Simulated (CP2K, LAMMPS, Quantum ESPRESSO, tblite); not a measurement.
**Running glassy B2O3 (150 atoms) with CP2K**

Wanted: CP2K inputs and outputs for glassy B2O3 (150 atoms), checked against a plane-wave reference.

Calculated with CP2K 2026.2; the method is named at each step.

### 1. The structure

The cell holds 150 atoms: 60 B and 90 O. Cell: a = 12.043 Å, b = 12.043 Å, c = 12.043 Å, α = 90.0°, β = 90.0°, γ = 90.0°. 150 atoms (60 B, 90 O) placed at random at 1.93 g/cm³, melted at 3000 K for 20 ps at fixed volume with the Buckingham and Coulomb pair potential of Guillot and Sator (Geochim. Cosmochim. Acta 71, 1249 (2007)) with the boron terms of Wang et al. (J. Non-Cryst. Solids 498, 294 (2018)). Quenched from 3000 K to 300 K at 100 K/ps and fixed volume, held 10 ps at zero pressure.

The yardstick, on the same geometry:

| Item | Value |
| --- | --- |
| method | Kohn-Sham DFT, PBE, SSSP efficiency 1.3.0 pseudopotentials, plane waves (Quantum ESPRESSO 7.5); sssp-pbe-1.3.0-efficiency, cutoffs 60/480 Ry, Γ point |
| r.m.s. force component | 0.953 eV/Å |
| longest force | 4.963 eV/Å |
| pressure | -10.46 GPa |
| gap (highest filled to lowest empty level) | 2.281 eV |
| time | 5.6 min on 4 MPI ranks of Arm Neoverse V1, shared host |
| CPU time | 22 min |

### 2. PBE, DZVP-UZH, 600/50 Ry, diagonalisation

Method: Kohn-Sham DFT, PBE, GTH-PBE pseudopotentials, Gaussian and plane waves, DZVP-MOLOPT (UZH set), diagonalisation.

input.inp reads:

```
&GLOBAL
  PROJECT cell
  RUN_TYPE ENERGY_FORCE
  PRINT_LEVEL LOW
&END GLOBAL
&FORCE_EVAL
  METHOD QS
  STRESS_TENSOR ANALYTICAL
  &DFT
    BASIS_SET_FILE_NAME BASIS_MOLOPT_UZH
    POTENTIAL_FILE_NAME POTENTIAL_UZH
    &MGRID
      CUTOFF 600
      REL_CUTOFF 50
      NGRIDS 5
    &END MGRID
    &QS
      EPS_DEFAULT 1.0E-12
    &END QS
    &SCF
      SCF_GUESS ATOMIC
      EPS_SCF 5.0E-06
      MAX_SCF 200
      ADDED_MOS 18
      &DIAGONALIZATION
        ALGORITHM STANDARD
      &END DIAGONALIZATION
      &SMEAR ON
        METHOD FERMI_DIRAC
        ELECTRONIC_TEMPERATURE [K] 580
      &END SMEAR
      &MIXING
        METHOD BROYDEN_MIXING
        ALPHA 0.3
        NBROYDEN 12
      &END MIXING
      &PRINT
        &RESTART OFF
        &END RESTART
      &END PRINT
    &END SCF
    &XC
      &XC_FUNCTIONAL PBE
      &END XC_FUNCTIONAL
    &END XC
    &PRINT
      &MULLIKEN ON
      &END MULLIKEN
      &HIRSHFELD ON
        SHAPE_FUNCTION DENSITY
      &END HIRSHFELD
      &MO ON
        EIGENVALUES T
        OCCUPATION_NUMBERS T
        MO_INDEX_RANGE 349 372
        &EACH
          QS_SCF 0
        &END EACH
        ADD_LAST NUMERIC
      &END MO
    &END PRINT
  &END DFT
  &SUBSYS
    &CELL
      A 12.04324 0.00000 0.00000
      B 0.00000 12.04324 0.00000
      C 0.00000 0.00000 12.04324
    &END CELL
    &TOPOLOGY
      COORD_FILE_NAME structure.xyz
      COORD_FILE_FORMAT XYZ
    &END TOPOLOGY
    &KIND B
      BASIS_SET DZVP-MOLOPT-PBE-GTH-q3
      POTENTIAL GTH-PBE-q3
    &END KIND
    &KIND O
      BASIS_SET DZVP-MOLOPT-PBE-GTH-q6
      POTENTIAL GTH-PBE-q6
    &END KIND
  &END SUBSYS
  &PRINT
    &FORCES ON
    &END FORCES
    &STRESS_TENSOR ON
    &END STRESS_TENSOR
  &END PRINT
&END FORCE_EVAL
```

structure.xyz reads:

```xyz
150

B 10.56855 2.50174 5.53242
B 4.83235 4.84283 5.76317
B 5.32721 7.47283 7.42442
B 5.43668 1.67714 1.16831
B 0.75921 10.11644 10.77015
B 2.90025 6.39327 4.93135
B 11.91498 3.81963 9.78068
B 8.94993 8.74568 7.57146
B 2.21824 5.04648 2.60772
B 11.07629 6.55610 8.39149
B 7.85749 6.35233 7.29170
B 9.34026 6.88127 10.33864
B 11.55067 5.20292 1.91548
B 4.52994 4.28209 1.44146
B 8.51120 9.93074 9.90135
B 4.30317 0.34528 5.58252
B 2.42539 8.93741 4.33207
B 8.28081 2.80668 3.37885
B 0.24942 5.68429 11.53237
B 6.55538 9.25511 1.34427
B 9.37747 9.58895 5.11163
B 11.42530 7.91000 4.65050
B 2.35650 1.50613 4.12348
B 2.51595 9.66338 1.76566
B 10.78448 8.63043 11.89041
B 11.94870 5.59023 6.15482
B 6.97701 3.69282 11.14108
B 3.32044 0.15909 2.01544
B 8.13087 1.24623 1.19746
B 6.35522 10.68356 10.98885
B 8.27623 8.03332 2.91663
B 2.06542 7.67841 0.00132
B 3.14895 9.78369 9.79537
B 2.66601 2.17898 11.16059
B 0.98104 8.25648 7.99382
B 4.46443 7.78403 10.98669
B 8.91995 3.80759 7.42972
B 9.50934 11.95015 11.32040
B 0.12934 0.62914 7.09371
B 5.91118 2.02230 9.30364
B 6.76397 6.31680 10.91298
B 4.11602 2.98287 7.47945
B 1.34692 2.86436 7.64541
B 5.30131 8.54793 3.45292
B 5.61323 5.77786 3.44750
B 0.75427 3.52554 4.90545
B 9.32990 3.15135 10.10717
B 10.17509 0.34022 8.84275
B 3.05754 6.53081 8.56708
B 4.14203 12.03674 10.32021
B 4.90365 9.70709 5.90974
B 11.81297 11.80599 2.23631
B 2.12599 4.67844 10.34538
B 1.10063 10.37609 6.21070
B 9.18201 5.40103 3.08211
B 0.64407 0.54568 11.86307
[... 90 atom lines left out ...]
O 3.15798 4.54416 1.71688
O 5.37550 5.11657 2.21270
O 6.94702 1.19180 8.80734
O 9.60316 10.98753 4.70951
```

On the command line:

```console
> OMP_NUM_THREADS=1 mpirun -np 4 cp2k.psmp -i input.inp > output.txt
```

Numbers of over 12 decimals in the logs are rounded to 6 here.

What it wrote:

```text
CP2K| version string:                                       CP2K version 2026.2
 CP2K| Input file name                                                 input.inp
 GLOBAL| Basis set file name                                    BASIS_MOLOPT_UZH
 GLOBAL| Potential file name                                       POTENTIAL_UZH
 GLOBAL| Run type                                                   ENERGY_FORCE
 GLOBAL| Total number of message passing processes                             4
 GLOBAL| Number of threads for this process                                    1
 TOTAL NUMBERS AND MAXIMUM NUMBERS
  Total number of            - Atomic kinds:                                   2
                             - Atoms:                                        150
                             - Shell sets:                                   150
                             - Shells:                                       750
                             - Primitive Cartesian functions:                750
                             - Cartesian basis functions:                   2100
                             - Spherical basis functions:                   1950
  Maximum angular momentum of- Orbital basis functions:                        2
                             - Local part of the GTH pseudopotential:          2
                             - Non-local part of the GTH pseudopotential:      0
 SCF PARAMETERS         Density guess:                                    ATOMIC
                        max_scf:                                             200
                        eps_scf:                                        5.00E-06
                        added MOs                                        18    0
                        Mixing method:                            BROYDEN_MIXING
                                                charge density mixing in g-space
                        Smear method:                                FERMI_DIRAC
                        Electronic temperature [K]:                        580.0
                        Electronic temperature [a.u.]:                  1.84E-03
                        Accuracy threshold:                             1.00E-10
 Extrapolation method: initial_guess
 Number of electrons:                                                        720
 Number of occupied orbitals:                                                360
 Number of molecular orbitals:                                               378
 Number of orbital functions:                                               1950
 Number of independent orbital functions:                                   1950
 SCF WAVEFUNCTION OPTIMIZATION
  Step     Update method      Convergence         Total energy    Change
     1 NoMix/Diag. 0.30E+00     1.18186350     -1617.2755806330 -1.62E+03
     2 Broy./Diag. 0.30E+00     0.12322020     -1486.1599601002  1.31E+02
     3 Broy./Diag. 0.30E+00     0.05139085     -1587.8055141950 -1.02E+02
     4 Broy./Diag. 0.30E+00     0.04188575     -1616.6762175386 -2.89E+01
[...]
15 Broy./Diag. 0.30E+00     0.00000693     -1618.3801494647 -1.14E-04
    16 Broy./Diag. 0.30E+00     0.00000346     -1618.3803339754 -1.85E-04
  *** SCF run converged in    16 steps ***
  Electronic density on regular grids:       -720.0000000000        0.0000000000
  Core density on regular grids:              719.9999999995       -0.0000000005
  Total charge density on r-space grids:       -0.0000000005
  Total charge density g-space grids:          -0.0000000005
  Overlap energy of the core charge distribution:               6.62109e-05
  Self energy of the core charge distribution:              -4102.014247
  Core Hamiltonian energy:                                   1199.332596
  Hartree energy:                                            1667.154050
  Exchange-correlation energy:                               -382.852799
  Electronic entropic energy:                                  -1.0161e-10
  Fermi energy:                                                 0.101964
  Total energy:                                             -1618.380334
  Total energy (extrapolated to T->0):                      -1618.380334
 MO| EIGENVALUES AND OCCUPATION NUMBERS
 MO|
 MO|  Index      Eigenvalue [a.u.]        Eigenvalue [eV]             Occupation
 MO|    349               0.005510               0.149938               2.000000
 MO|    350               0.007939               0.216034               2.000000
 MO|    351               0.008515               0.231701               2.000000
[...]
MO|    371               0.214040               5.824330               0.000000
 MO|    372               0.218406               5.943143               0.000000
 MO| Sum:                                                             720.000000
 MO| E(Fermi):            0.101964 a.u.          2.774584 eV
 !-----------------------------------------------------------------------------!
                     Mulliken Population Analysis
 #  Atom  Element  Kind  Atomic population                           Net charge
       1     B        1          2.655039                              0.344961
       2     B        1          2.524931                              0.475069
       3     B        1          2.569741                              0.430259
[...]
149     O        2          6.250399                             -0.250399
     150     O        2          6.309734                             -0.309734
 # Total charge                            720.000000                 -0.000000
 !-----------------------------------------------------------------------------!
 !-----------------------------------------------------------------------------!
                           Hirshfeld Charges
  #Atom  Element  Kind  Ref Charge     Population                    Net charge
      1       B      1       3.000          2.703                         0.297
      2       B      1       3.000          2.681                         0.319
      3       B      1       3.000          2.671                         0.329
[...]
149       O      2       6.000          6.225                        -0.225
    150       O      2       6.000          6.256                        -0.256
  Total Charge                                                           -0.000
 !-----------------------------------------------------------------------------!
 ENERGY| Total FORCE_EVAL ( QS ) energy [hartree]          -1618.380370
 FORCES| Atomic forces [hartree/bohr]
 FORCES|   Atom     x               y               z               |f|
 FORCES|      1 -2.71925633E-02  1.57838916E-02  7.70548646E-03   3.23719208E-02
 FORCES|      2 -3.00111638E-02  7.54328008E-03 -3.27899683E-02   4.50860627E-02
 FORCES|      3  1.37223840E-02  1.14858049E-02 -1.83374819E-02   2.56220760E-02
[...]
FORCES|    149 -1.11090612E-02  4.71226827E-03  1.67169283E-02   2.06172841E-02
 FORCES|    150  8.66307662E-03  3.55876957E-02 -3.05384421E-03   3.67540331E-02
 FORCES| Sum    -1.58539326E-02  1.71624493E-03  1.40296640E-04
 FORCES| Total atomic force                                       1.59471740E-02
 STRESS| Analytical stress tensor [bar]
 STRESS|                        x                   y                   z
 STRESS|      x       -7.58346210774E+04   1.27743897573E+04   1.66267590890E+04
 STRESS|      y        1.27743897573E+04  -1.07267446844E+05   2.98639742741E+03
 STRESS|      z        1.66267590890E+04   2.98639742741E+03  -7.62316080555E+04
 STRESS| 1/3 Trace                                            -8.64445586591E+04
```

Banners, paths, timers and routine set-up lines are dropped from the logs unmarked, and long logs keep their key lines alone; longer cuts are marked.

Numbers from this run, and their distance from the reference:

- r.m.s. force component: 0.9812 eV/Å
- r.m.s. difference of force components: 93.63 meV/Å
- longest difference of force vectors: 347.7 meV/Å
- force difference over r.m.s. force: 9.825 %
- slope of forces against the reference's: 1.025
- correlation of force components: 0.9957
- gap (highest filled to lowest empty level): 2.124 eV
- gap difference: -0.157 eV
- pressure: -8.645 GPa
- pressure difference: 1.817 GPa

Length of the force difference by element (eV/Å):

| element | atoms | mean | most |
| --- | --- | --- | --- |
| B | 60 | 0.074 | 0.14 |
| O | 90 | 0.19 | 0.35 |

Levels nearest the highest filled one (eV from it): -1.56, -1.49, -1.48, -1.43, -1.39, -1.28, -1.20, -1.15, -0.90, -0.44, -0.11, 0.00, 2.12, 3.00, 3.28, 3.33, 3.46, 3.55, 3.74, 3.93, 4.01, 4.08, 4.11, 4.23.

Local excerpt of 9 atoms (numbers count through the whole input) about B51, picked at random; x, y, z are measured from there.

| atom | x | y | z | distance (Å) | bonds | Hirshfeld charge (e) | Fx | Fy | Fz (eV/Å) |
| --- | --- | --- | --- | --- | --- | --- | --- | --- | --- |
| B51 | 0.00 | 0.00 | 0.00 | 0.00 | 3 | 0.32 | -0.12 | 0.05 | -0.72 |
| O141 | 0.26 | -0.93 | 0.99 | 1.38 | 2 | -0.21 | -0.32 | -0.66 | 1.12 |
| O146 | 0.10 | -0.43 | -1.31 | 1.39 | 2 | -0.21 | 0.37 | 0.01 | -1.70 |
| O81 | -0.45 | 1.32 | 0.16 | 1.40 | 2 | -0.22 | -0.40 | 1.23 | 0.57 |
| B3 | 0.42 | -2.23 | 1.51 | 2.73 | 3 | 0.33 | 0.71 | 0.59 | -0.94 |
| B44 | 0.40 | -1.16 | -2.46 | 2.75 | 3 | 0.32 | 1.28 | -0.74 | -0.20 |
| B16 | -0.60 | 2.68 | -0.33 | 2.77 | 3 | 0.33 | 1.86 | -1.67 | -1.73 |
| B17 | -2.48 | -0.77 | -1.58 | 3.04 | 3 | 0.29 | -1.47 | 0.15 | 1.22 |
| O80 | -2.24 | -1.94 | -0.87 | 3.09 | 2 | -0.21 | 0.20 | -1.55 | 0.36 |

Forces lie 9.8 % from the reference's.

The difference per atom is largest on O (0.19 eV/Å on average, against 0.074 on B). The forces add up to 0.82 eV/Å instead of zero, usually a sign of too coarse a grid.

### 3. GFN1-xTB, OT DIIS

Method: GFN1-xTB tight binding (the program's own implementation), orbital transformation.

input.inp reads:

```
&GLOBAL
  PROJECT cell
  RUN_TYPE ENERGY_FORCE
  PRINT_LEVEL LOW
&END GLOBAL
&FORCE_EVAL
  METHOD QS
  STRESS_TENSOR ANALYTICAL
  &DFT
    &QS
      METHOD XTB
      &XTB
        GFN_TYPE 1
        DO_EWALD T
        CHECK_ATOMIC_CHARGES F
      &END XTB
    &END QS
    &SCF
      SCF_GUESS ATOMIC
      EPS_SCF 1.0E-06
      MAX_SCF 30
      &OT
        MINIMIZER DIIS
        PRECONDITIONER FULL_SINGLE_INVERSE
      &END OT
      &OUTER_SCF
        EPS_SCF 1.0E-06
        MAX_SCF 8
      &END OUTER_SCF
      &PRINT
        &RESTART OFF
        &END RESTART
      &END PRINT
    &END SCF
    &PRINT
      &MULLIKEN ON
      &END MULLIKEN
      &MO_CUBES
        NHOMO 1
        NLUMO 4
        WRITE_CUBE F
      &END MO_CUBES
    &END PRINT
  &END DFT
  &SUBSYS
    &CELL
      A 12.04324 0.00000 0.00000
      B 0.00000 12.04324 0.00000
      C 0.00000 0.00000 12.04324
    &END CELL
    &TOPOLOGY
      COORD_FILE_NAME structure.xyz
      COORD_FILE_FORMAT XYZ
    &END TOPOLOGY
  &END SUBSYS
  &PRINT
    &FORCES ON
    &END FORCES
    &STRESS_TENSOR ON
    &END STRESS_TENSOR
  &END PRINT
&END FORCE_EVAL
```

structure.xyz is that of step 2.

On the command line:

```console
> OMP_NUM_THREADS=2 cp2k.psmp -i input.inp > output.txt
```

What it wrote:

```text
CP2K| version string:                                       CP2K version 2026.2
 CP2K| Input file name                                                 input.inp
 GLOBAL| Basis set file name                                           BASIS_SET
 GLOBAL| Potential file name                                           POTENTIAL
 GLOBAL| Run type                                                   ENERGY_FORCE
 GLOBAL| Total number of message passing processes                             1
 GLOBAL| Number of threads for this process                                    2
[... lines left out ...]
 Number of electrons:                                                        720
[... lines left out ...]
  Step     Update method    Convergence         Total energy    Change
[... lines left out ...]
  *** SCF run converged in    15 steps ***
[... lines left out ...]
  Total energy:                                              -516.758237
[... lines left out ...]
  outer SCF loop converged in   1 iterations or   15 steps
[... lines left out ...]
      -0.66679674     -0.66469524     -0.66240763     -0.66150103
[...]
-0.32985831     -0.32334161     -0.31276202     -0.30961368
      -0.30100394     -0.29558749     -0.28763195     -0.28457114
 Fermi Energy [eV] :   -7.743574
 ENERGY| Total FORCE_EVAL ( QS ) energy [hartree]           -516.758237
 FORCES| Atomic forces [hartree/bohr]
 FORCES|   Atom     x               y               z               |f|
 FORCES|      1 -3.07579381E-02  7.97386164E-03  5.80970339E-03   3.23014842E-02
 FORCES|      2 -2.38519161E-02  5.99169731E-03 -2.51659771E-02   3.51872241E-02
 FORCES|      3  1.92168790E-02  2.05954430E-03 -1.61993090E-02   2.52180050E-02
[...]
FORCES|    149 -1.33274924E-02  9.25188604E-03  7.38067526E-03   1.78239675E-02
 FORCES|    150  1.52679673E-02  4.14135883E-02 -3.99351736E-03   4.43186676E-02
 FORCES| Sum     1.11022302E-16 -3.83720833E-15 -3.42434414E-15
 FORCES| Total atomic force                                       5.14418376E-15
 STRESS| Analytical stress tensor [bar]
 STRESS|                        x                   y                   z
 STRESS|      x       -1.34036029013E+05   1.59566202980E+04   1.65210926834E+04
 STRESS|      y        1.59566202980E+04  -1.65418139526E+05   4.25405825493E+03
 STRESS|      z        1.65210926834E+04   4.25405825493E+03  -1.35285252042E+05
 STRESS| 1/3 Trace                                            -1.44913140194E+05
```

Numbers from this run, and their distance from the reference:

```yaml
r_m_s_force_component: 0.8477 eV/Å
r_m_s_difference_of_force_components: 259.9 meV/Å
longest_difference_of_force_vectors: 1097 meV/Å
force_difference_over_r_m_s_force: 27.28 %
slope_of_forces_against_the_reference_s: 0.8585
correlation_of_force_components: 0.965
pressure: -14.49 GPa
pressure_difference: -4.029 GPa
```

Against the first run (9.8 %), the force difference from the reference is 27 %; the model has changed, so this is no error of the program alone.

[end of part 1 of 3]

[Also dropped from logs without a mark: logging warnings of Python, and SIESTA's first energy breakdown and zero terms.]

[Logs are printed without paths, hosts, clocks, repeated set-up lines and the standing remarks that a program may print on its own settings, such as how far it seeks lower states.]

[Hosts, paths, dates, database ids (printed as entryN), source tags and the programs' standing remarks are cut or masked in the printed files.]
